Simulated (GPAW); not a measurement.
# Angle-resolved view of the (001) face of hcp Zn (6-atom slab), part 4 of 4

Aim: the bands that angle-resolved photoemission would see on the (001) face of hcp Zn (6-atom slab), and the vacuum level.

GPAW 26.7.0; DFT, PBEsol, PAW datasets of GPAW, plane waves, scalar-relativistic.

So far, work function, upper face (eV): step 3 (relaxing the atoms) 4.16; step 4 (bands by layer) 4.21.

## 5. Other settings: eigensolver = "cg"

This step: DFT, PBEsol, PAW datasets of GPAW, plane waves, scalar-relativistic; changed: eigensolver = "cg" (GPAW 26.7.0).

Some settings are changed to see whether the read-outs move.

run.py reads:

```python
import json
import numpy as np
from ase import Atoms
from ase.parallel import paropen
from gpaw import GPAW, PW, FermiDirac, Mixer, MixerDif, setup_paths

setup_paths.insert(0, '.')
atoms = Atoms(['Zn', 'Zn', 'Zn', 'Zn', 'Zn', 'Zn'],
              cell=[[2.67, 0.0, 0.0], [-1.335, 2.312288, 0.0], [0.0, 0.0, 25.415]],
              scaled_positions=[[0.333332, 0.666668, 0.731458], [0.666667, 0.333333, 0.638859], [0.333333, 0.666667, 0.548849], [0.666667, 0.333333, 0.451151], [0.333333, 0.666667, 0.361141], [0.666668, 0.333332, 0.268542]],
              pbc=(True, True, True))
params = dict(mode=PW(420),
              xc='PBEsol',
              kpts={'size': (18, 18, 1), 'gamma': True},
              occupations=FermiDirac(0.05),
              nbands=-8,
              maxiter=200,
              txt='gs.txt',
              mixer=Mixer(0.05, 8, 80),
              eigensolver='cg')
atoms.calc = calc = GPAW(**params)
atoms.get_potential_energy()
ef = calc.get_fermi_level()
nk, ns = len(calc.get_ibz_k_points()), calc.get_number_of_spins()
out = dict(free=atoms.get_potential_energy(force_consistent=True), ef=ef, nel=calc.get_number_of_electrons(), cell=atoms.cell[:], frac=atoms.get_scaled_positions(wrap=False),
           eig=[[calc.get_eigenvalues(k, s) for k in range(nk)] for s in range(ns)], forces=atoms.get_forces(apply_constraint=False))
out['v'] = calc.get_electrostatic_potential().mean(axis=(0, 1))
dos = calc.dos(shift_fermi_level=False)
e = ef + np.arange(-30, 12, 0.05)
out['e'], out['dos'] = e - ef, dos.raw_dos(e, width=0.15)
with paropen('out.json', 'w') as f:
    json.dump(out, f, default=lambda a: a.tolist())
```

Run with:

```
gpaw-setup -f PBEsol Zn > setup.log
OMP_NUM_THREADS=1 mpirun -n 4 gpaw python run.py > run.log
```

The program printed:

```text
[banner, memory and clock lines left out]
___ ___ ___ _ _ _
 |   |   |_  | | | |
 | | | | | . | | | |
 |__ |  _|___|_____|  26.7.0
 |___|_|

units:  Angstrom and eV
cores:  4
OpenMP: True

Versions:

Paths:

Git-hashes:

OMP_NUM_THREADS: 1

Input parameters:
  eigensolver: cg
  kpts: {gamma: True,
         size: (18, 18, 1)}
  maxiter: 200
  mixer: {backend: pulay,
          beta: 0.05,
          method: separate,
          nmaxold: 8,
          weight: 80}
  mode: {ecut: 420.0,
         name: pw}
  nbands: -8
  occupations: {fixmagmom: False,
                name: fermi-dirac,
                width: 0.05}
  xc: PBEsol

System changes: positions, numbers, cell, pbc, initial_charges, initial_magmoms

Initialize ...

species:
  Zn:
    name:    Zinc
    Z:       30.0
    valence: 12
    core:    18
    charge:  0.0  # [|e|]
    compensation charges:
      type: gauss
      rc: 0.37  # [Å]
      lmax: 2
    cutoffs:
      filter: 2.14  # [Å]
      core: 2.28  # [Å]
    projectors
    | kind |    occ | energy [eV] | rcut [Å] |
    |------|--------|-------------|----------|
    |   4s |  2.000 |      -5.996 |    1.286 |
    |   4p |  0.000 |      -1.076 |    1.270 |
    |   3d | 10.000 |     -10.170 |    1.180 |
    |    s |        |      21.215 |    1.286 |
    |    p |        |      26.135 |    1.270 |
    |    d |        |      17.041 |    1.180 |

    Using partial waves for Zn as LCAO basis

Reference energy: -292936.473660  # eV

Spin-paired calculation

Convergence criteria:
 Maximum [total energy] change in last 3 cyles: 0.0005 eV / valence electron
 Maximum integral of absolute [dens]ity change: 0.0001 electrons / valence electron
 Maximum integral of absolute [eigenst]ate change: 4e-08 eV^2 / valence electron
 Maximum number of scf [iter]ations: 200
 (Square brackets indicate name in SCF output, whereas a 'c' in
 the SCF output indicates the quantity has converged.)

Symmetries present (total): 2

  ( 1  0  0)  (-1  0  0)
  ( 0  1  0)  ( 0 -1  0)
  ( 0  0  1)  ( 0  0 -1)

324 k-points: 18 x 18 x 1 Monkhorst-Pack grid + [1/36,1/36,0.000000]
164 k-points in the irreducible part of the Brillouin zone
       k-points in crystal coordinates                weights
   0:    -0.00000000   -0.00000000    0.00000000          1/324
   1:    -0.00000000    0.05555556    0.00000000          2/324
   2:    -0.00000000    0.11111111    0.00000000          2/324
   3:    -0.00000000    0.16666667    0.00000000          2/324
   4:    -0.00000000    0.22222222    0.00000000          2/324
   5:    -0.00000000    0.27777778    0.00000000          2/324
   6:    -0.00000000    0.33333333    0.00000000          2/324
   7:    -0.00000000    0.38888889    0.00000000          2/324
   8:    -0.00000000    0.44444444    0.00000000          2/324
   9:    -0.00000000    0.50000000    0.00000000          1/324
          ...
 163:     0.50000000    0.50000000    0.00000000          1/324

Wave functions: Plane wave expansion
  Cutoff energy: 420.000 eV
  Number of coefficients (min, max): 3018, 3119
  Pulay-stress correction: 0.000000 eV/Ang^3 (de/decut=0.000000)
  Using FFTW library
  Wavefunction extrapolation:
    Improved wavefunction reuse through dual PAW basis

Occupation numbers: Fermi-Dirac:
  width: 0.0500  # eV

Eigensolver
   CG(niter=4, rtol=3.0e-01)

Densities:
  Coarse grid: 14*14*125 grid
  Fine grid: 28*28*250 grid
  Total Charge: 0.000000

Density mixing:
  Method: separate
  Backend: pulay
  Linear mixing parameter: 0.05
  old densities: 8
  Width of damping distribution: 1.1
  Damping of long wavelength oscillations: 80

Hamiltonian:
  XC and Coulomb potentials evaluated on a 28*28*250 grid
  Using the PBEsol Exchange-Correlation functional
  External potential:
    NoExternalPotential

XC parameters: PBEsol with 2 nearest neighbor stencil

Memory estimate:
  Process memory now: 158.37 MiB
  Calculator: 122.89 MiB
    Density: 11.10 MiB
      Arrays: 4.86 MiB
      Localized functions: 3.25 MiB
      Mixer: 2.99 MiB
    Hamiltonian: 3.24 MiB
      Arrays: 3.18 MiB
      XC: 0.00 MiB
      Poisson: 0.00 MiB
      vbar: 0.07 MiB
    Wavefunctions: 108.55 MiB
      Arrays psit_nG: 85.86 MiB
      Eigensolver: 2.33 MiB
      Projections: 2.97 MiB
      Projectors: 14.50 MiB
      PW-descriptor: 2.89 MiB

Total number of cores used: 4
Parallelization over k-points: 4

Number of atoms: 6
Number of atomic orbitals: 54
Number of bands in calculation: 44
Number of valence electrons: 72
Bands to converge: occupied

... initialized

Initializing position-dependent things.

Density initialized from atomic densities
Creating initial wave functions:
  44 bands from LCAO basis set

        Zn

          Zn

        Zn

          Zn

        Zn

          Zn

Atomic positions and initial magnetic moments

Positions:
   0 Zn    -0.000005    1.541528   18.590005    ( 0.0000,  0.0000,  0.0000)
   1 Zn     1.335001    0.770762   16.236601    ( 0.0000,  0.0000,  0.0000)
   2 Zn    -0.000001    1.541526   13.948997    ( 0.0000,  0.0000,  0.0000)
   3 Zn     1.335001    0.770762   11.466003    ( 0.0000,  0.0000,  0.0000)
   4 Zn    -0.000001    1.541526    9.178399    ( 0.0000,  0.0000,  0.0000)
   5 Zn     1.335005    0.770760    6.824995    ( 0.0000,  0.0000,  0.0000)

Unit cell:
           periodic     x           y           z      points  spacing
  1. axis:    yes    2.670000    0.000000    0.000000    14     0.1652
  2. axis:    yes   -1.335000    2.312288    0.000000    14     0.1652
  3. axis:    yes    0.000000    0.000000   25.415000   125     0.2033

  Lengths:   2.670000   2.670000  25.415000
  Angles:   90.000000  90.000000 119.999998

Effective grid spacing dv^(1/3) = 0.1857

iter:   1       0s    -8.782222
iter:   2      15s    -9.731033   +0.82  -1.47
iter:   3      31s    -9.824933   -0.47  -1.46
iter:   4      42s    -9.645790   -0.30  -1.46
iter:   5      53s    -9.316136   +0.63  -1.50
iter:   6      65s    -9.404021   +0.43  -1.66
iter:   7      76s    -9.400247   +0.08  -1.89
iter:   8      85s    -9.672935   +0.65  -1.99
iter:   9      96s    -9.447612   +0.41  -1.96
iter:  10     110s    -9.386615   -0.51  -2.20
iter:  11     127s    -9.390412   -0.78  -2.33
iter:  12     138s    -9.417319c  -0.95  -2.31
iter:  13     148s    -9.350442   +0.05  -2.29
iter:  14     159s    -9.354721   -0.84  -2.75
iter:  15     177s    -9.369379c  -1.28  -2.72
iter:  16     189s    -9.370668c  -1.62  -2.56
iter:  17     199s    -9.354639c  -0.76  -2.51
iter:  18     210s    -9.357454c  -1.93  -2.68
iter:  19     221s    -9.354126c  -1.60  -2.64
iter:  20     238s    -9.353395c  -2.16  -2.81
iter:  21     252s    -9.353419c  -3.16  -3.12
iter:  22     269s    -9.353434c  -3.85  -3.16
iter:  23     280s    -9.353061c  -2.45  -3.17
iter:  24     296s    -9.353090c  -3.25  -3.45
iter:  25     309s    -9.353097c  -3.71  -3.44
iter:  26     325s    -9.353101c  -4.43  -3.50
iter:  27     336s    -9.353087c  -3.93  -3.53
iter:  28     347s    -9.353078c  -4.08  -3.59
iter:  29     360s    -9.353118c  -4.44  -3.58
iter:  30     370s    -9.353092c  -3.60  -3.48
iter:  31     382s    -9.353114c  -3.71  -3.70
iter:  32     392s    -9.353094c  -3.71  -3.73
iter:  33     408s    -9.353099c  -4.65  -4.04c
iter:  34     420s    -9.353111c  -4.77  -4.06c
iter:  35     430s    -9.353096c  -3.63  -3.93
iter:  36     441s    -9.353095c  -4.53  -4.43c
iter:  37     457s    -9.353097c  -4.94  -4.52c
iter:  38     472s    -9.353098c  -6.06  -4.55c
iter:  39     482s    -9.353096c  -5.63  -4.52c
iter:  40     493s    -9.353097c  -5.95  -4.52c
iter:  41     509s    -9.353097c  -6.48  -4.54c
iter:  42     525s    -9.353097c  -6.85  -4.52c
iter:  43     535s    -9.353096c  -6.15  -4.50c
iter:  44     547s    -9.353095c  -5.73  -4.56c
iter:  45     557s    -9.353096c  -5.51  -4.61c
iter:  46     567s    -9.353095c  -4.77  -4.71c
iter:  47     577s    -9.353095c  -5.35  -4.53c
iter:  48     590s    -9.353095c  -6.05  -4.76c
iter:  49     602s    -9.353095c  -6.13  -5.08c
iter:  50     612s    -9.353095c  -6.07  -5.21c
iter:  51     624s    -9.353095c  -6.58  -5.38c
iter:  52     641s    -9.353095c  -7.29  -5.42c
iter:  53     655s    -9.353095c  -7.80c -5.43c

Converged after 53 iterations.

Dipole moment: (0.000000, 0.000000, -0.000000) |e|*Ang

Energy contributions relative to reference atoms: (reference = -292936.473660)

Kinetic:        -16.844183
Potential:      +25.452442
External:        +0.000000
XC:             -17.810147
Entropy (-ST):   -0.008693
Local:           -0.146861
SIC:             +0.000000
Free energy:     -9.357442
Extrapolated:    -9.353095

Showing only first 2 kpts
 Kpt  Band  Eigenvalues  Occupancy
  0    34     -3.79345    2.00000
  0    35     -1.93147    2.00000
  0    36     -0.63285    2.00000
  0    37      1.89518    1.87890

  1    34     -3.68688    2.00000
  1    35     -1.85556    2.00000
  1    36     -0.50935    2.00000
  1    37      1.98267    1.45896

Fermi level: 2.03227

No gap
No difference between direct/indirect transitions

Forces in eV/Ang:
  0 Zn   -0.00000    0.00000   -0.01141
  1 Zn   -0.00000    0.00000    0.02397
  2 Zn   -0.00000    0.00000   -0.31325
  3 Zn    0.00000   -0.00000    0.31325
  4 Zn    0.00000   -0.00000   -0.02397
  5 Zn    0.00000   -0.00000    0.01141

Initializing position-dependent things.

Timing:                              incl.     excl.
Forces:                              1.004     1.004   0.1% |
Hamiltonian:                         0.116     0.000   0.0% |
 Atomic:                             0.060     0.031   0.0% |
  XC Correction:                     0.029     0.029   0.0% |
 Calculate atomic Hamiltonians:      0.005     0.005   0.0% |
 Communicate:                        0.000     0.000   0.0% |
 Initialize Hamiltonian:             0.000     0.000   0.0% |
 Poisson:                            0.000     0.000   0.0% |
 XC 3D grid:                         0.051     0.051   0.0% |
LCAO initialization:                 6.223     0.020   0.0% |
 LCAO eigensolver:                   0.512     0.002   0.0% |
  Calculate projections:             0.006     0.006   0.0% |
  DenseAtomicCorrection:             0.014     0.014   0.0% |
  Distribute overlap matrix:         0.001     0.001   0.0% |
  Orbital Layouts:                   0.038     0.038   0.0% |
  Potential matrix:                  0.431     0.431   0.1% |
  Sum over cells:                    0.020     0.020   0.0% |
 LCAO to grid:                       5.185     5.185   0.8% |
 Set positions (LCAO WFS):           0.506     0.079   0.0% |
  Basic WFS set positions:           0.000     0.000   0.0% |
  Basis functions set positions:     0.000     0.000   0.0% |
  P tci:                             0.250     0.250   0.0% |
  ST tci:                            0.169     0.169   0.0% |
  mktci:                             0.007     0.007   0.0% |
PWDescriptor:                        0.022     0.022   0.0% |
Redistribute:                        0.006     0.006   0.0% |
SCF-cycle:                         665.523    17.609   2.6% ||
 CG:                               619.031   385.124  57.1% |----------------------|
  Apply H:                          77.270    75.109  11.1% |---|
   HMM T:                            2.161     2.161   0.3% |
  CG: orthonormalize:               90.088    41.759   6.2% |-|
   CG: overlap:                     30.508    30.508   4.5% |-|
   CG: overlap2:                    17.821    17.821   2.6% ||
   calc_h_matrix:                   53.489     6.618   1.0% |
    Apply H:                        46.872    45.507   6.8% |--|
     HMM T:                          1.364     1.364   0.2% |
   diagonalize:                      1.320     1.320   0.2% |
   rotate_psi:                      11.648    11.648   1.7% ||
 Density:                           22.625     0.001   0.0% |
  Atomic density matrices:           0.334     0.334   0.0% |
  Mix:                               0.487     0.487   0.1% |
  Multipole moments:                 0.007     0.007   0.0% |
  Pseudo density:                   21.797    21.755   3.2% ||
   Symmetrize density:               0.041     0.041   0.0% |
 Hamiltonian:                        5.787     0.023   0.0% |
  Atomic:                            3.050     1.550   0.2% |
   XC Correction:                    1.500     1.500   0.2% |
  Calculate atomic Hamiltonians:     0.247     0.247   0.0% |
  Communicate:                       0.001     0.001   0.0% |
  Poisson:                           0.015     0.015   0.0% |
  XC 3D grid:                        2.451     2.451   0.4% |
 Orthonormalize:                     0.471     0.004   0.0% |
  calc_s_matrix:                     0.069     0.069   0.0% |
  inverse-cholesky:                  0.007     0.007   0.0% |
  projections:                       0.276     0.276   0.0% |
  rotate_psi_s:                      0.115     0.115   0.0% |
Set symmetry:                        0.005     0.005   0.0% |
Other:                               1.254     1.254   0.2% |
Total:                                       674.154 100.0%

Memory usage: 331.96 MiB
```

The job ended after 11 min (4 MPI ranks of Arm Neoverse V1, shared host).

Numbers from this step:

```yaml
work_function_upper_face: 4.208 eV
work_function_lower_face: 4.208 eV
```

The DOS by E, zero at the Fermi level; read off at these points:

```csv
E (eV),DOS (states/eV/cell)
-11.00,0
-10.50,0.214
-10.00,0.593
-9.50,0.689
-9.00,1.11
-8.50,12.0
-8.00,30.5
-7.50,43.1
-7.10,49.1
-7.00,39.4
-6.50,1.62
-6.00,1.41
-5.50,1.09
-5.00,1.69
-4.50,0.662
-4.00,1.69
-3.50,1.58
-3.00,2.08
-2.50,1.78
-2.00,1.35
-1.50,1.83
-1.00,1.19
-0.50,1.14
0.00,1.1
0.50,1.79
1.00,1.77
1.50,2.50
2.00,1.27
2.50,2.79
3.00,1.75
```

The two runs compared:

```csv
quantity,this run,base run,difference
"work function, upper face (eV)",4.2076,4.2074,2.0e-4
"work function, lower face (eV)",4.2076,4.2074,2.0e-4
```

The work function move by 0.00 eV at most against the base run, and the converged energy is the same to the last digits.

The DOS has its highest peak at -7.1 eV.

## 6. Results

```
work function : 4.21 eV
```

**Reading.** The Fermi level of the (001) face of hcp Zn (6-atom slab) lies 4.21 eV below the vacuum. No level with weight over 0.3 between −3.0 and 2.2 eV at the labelled points has over 36 % of its weight in the top region and under 6 % in the middle, the test used here for a surface state; levels near these limits can still be surface states of a thicker slab. Small or evenly spaced maxima in the DOS and spectra can be ripples of the k-mesh or the slab's few quantum-well levels. The slab's own atoms span 11.8 Å, so bulk bands appear as a few quantum-well levels, and states of the two faces can mix.

[Logs are printed without paths, hosts, clocks, repeated set-up lines and the standing remarks that a program may print on its own settings, such as how far it seeks lower states.]

[Hosts, paths, dates, database ids (printed as entryN), source tags and the programs' standing remarks are cut or masked in the printed files.]

[Maps of the electrostatic potential energy from the unnamed code leave out the sawtooth potential of an applied field or a dipole correction, so their vacuum need not be flat; work functions include it.]
